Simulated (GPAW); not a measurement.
# Se K edge and coordination

What changes at the Se K edge between sites of different coordination?

Each spectrum comes from a core-hole supercell calculation (GPAW, LDA, excited-electron core hole (neutral cell), supercells with 6.1 to 7.1 Å between holes, Gaussian full width 2.33 eV up to 4 eV, rising linearly to 3.5 eV at 25 eV, without spin-orbit coupling). Logs are left out.

## 1. The absorbers

| crystal | absorber's surroundings | first and strongest maxima up to 30 eV above its own zero, eV (height) |
| --- | --- | --- |
| HgSe (F-43m) | 4 Hg at 2.63 Å (tetrahedral, site symmetry -43m) | 1.2 eV (1.41), 5.2 eV (1.58), 13.6 eV (1.22) and 29.0 eV (1.25) |
| HgSe (Fm-3m) | 6 Hg at 2.90 Å (octahedral, site symmetry m-3m) | 1.8 eV (1.25), 6.6 eV (2.13), 17.6 eV (1.06) and 25.6 eV (1.63) |

## 2. The spectra

Energy from each crystal's own zero; each curve has a mean of 1 over its first 20 eV:

```csv
E (eV),HgSe F-43m,HgSe Fm-3m
-2.00,0.05,0.01
-1.25,0.21,0.05
-0.50,0.58,0.20
0.25,1.07,0.54
1.00,1.39,0.99
1.75,1.33,1.24
2.50,1.14,1.13
3.25,1.15,0.88
4.00,1.33,0.84
4.75,1.53,1.14
5.50,1.57,1.64
6.25,1.38,2.07
7.00,1.07,2.06
7.75,0.82,1.62
8.50,0.66,1.12
9.25,0.55,0.78
10.00,0.52,0.58
10.75,0.60,0.44
11.50,0.78,0.38
12.25,1.00,0.40
13.00,1.18,0.51
13.75,1.22,0.66
14.50,1.10,0.80
15.25,0.93,0.90
16.00,0.82,0.98
16.75,0.78,1.04
17.50,0.76,1.06
18.25,0.73,1.04
19.00,0.72,1.01
19.75,0.78,0.99
20.50,0.91,0.99
21.25,1.05,1.00
22.00,1.11,1.05
22.75,1.08,1.15
23.50,1.02,1.29
24.25,0.97,1.46
25.00,0.97,1.60
25.75,0.99,1.62
26.50,1.03,1.52
27.25,1.09,1.35
28.00,1.18,1.18
28.75,1.25,1.03
29.50,1.23,0.92
30.25,1.14,0.88
31.00,1.02,0.90
31.75,0.94,0.98
```

## 3. Reading

After the best relative shift (up to 4 eV allowed) the shapes differ by 27 % r.m.s. (of the curve's own r.m.s. level). Between 0 and 30 eV on the axis shown, they part most near 7.0 eV, where HgSe (Fm-3m) is higher by 1.0. A K edge sees empty p states on the absorber.

The script folds with a Gaussian, whereas the core hole's own line is a Lorentzian, so the onset is too steep and the first peak too high. Lifetime broadening is put in by hand, and intensities beyond about 20 eV depend on it. Meshes are coarse enough for small ripples in HgSe (F-43m) and HgSe (Fm-3m). Some cells keep the holes under 6.5 Å apart, so shapes are probably not fully converged. The structures are entries of the Crystallography Open Database and the Materials Project (computed), used as given.

Measured cost of this study's runs, whether or not they are used above (GPAW, LDA, HgSe, cutoff 430 eV), on shared hosts:

| run | atoms | k-mesh | spectrum's k-mesh | empty bands | core hole | hardware | runs | wall time |
| --- | --- | --- | --- | --- | --- | --- | --- | --- |
| SCF | 2 | 7×7×7 | – | – | – | 4 MPI ranks of Arm Neoverse V2 | 1 | 3.9 s |
| SCF | 12 | 3×3×3 | – | – | – | 4 MPI ranks of Arm Neoverse V2 | 1 | 42 s |
| core-level spectrum | 12 | 3×3×3 | 3×3×3 | 177 | XCH | 4 MPI ranks of Arm Neoverse V2 | 1 | 3 min |
| SCF | 2 | 7×7×7 | – | – | – | 2 MPI ranks of Arm Neoverse V2 | 1 | 6.2 s |
| SCF | 8 | 3×3×3 | – | – | – | 2 MPI ranks of Arm Neoverse V2 | 4 | 21 to 24 s each |
| core-level spectrum | 8 | 3×3×3 | 3×3×3 | 136 | XCH | 2 MPI ranks of Arm Neoverse V2 | 1 | 76 s |

[Logs are printed without paths, hosts, clocks, repeated set-up lines and the standing remarks that a program may print on its own settings, such as how far it seeks lower states.]

[Hosts, paths, dates, database ids (printed as entryN), source tags and the programs' standing remarks are cut or masked in the printed files.]
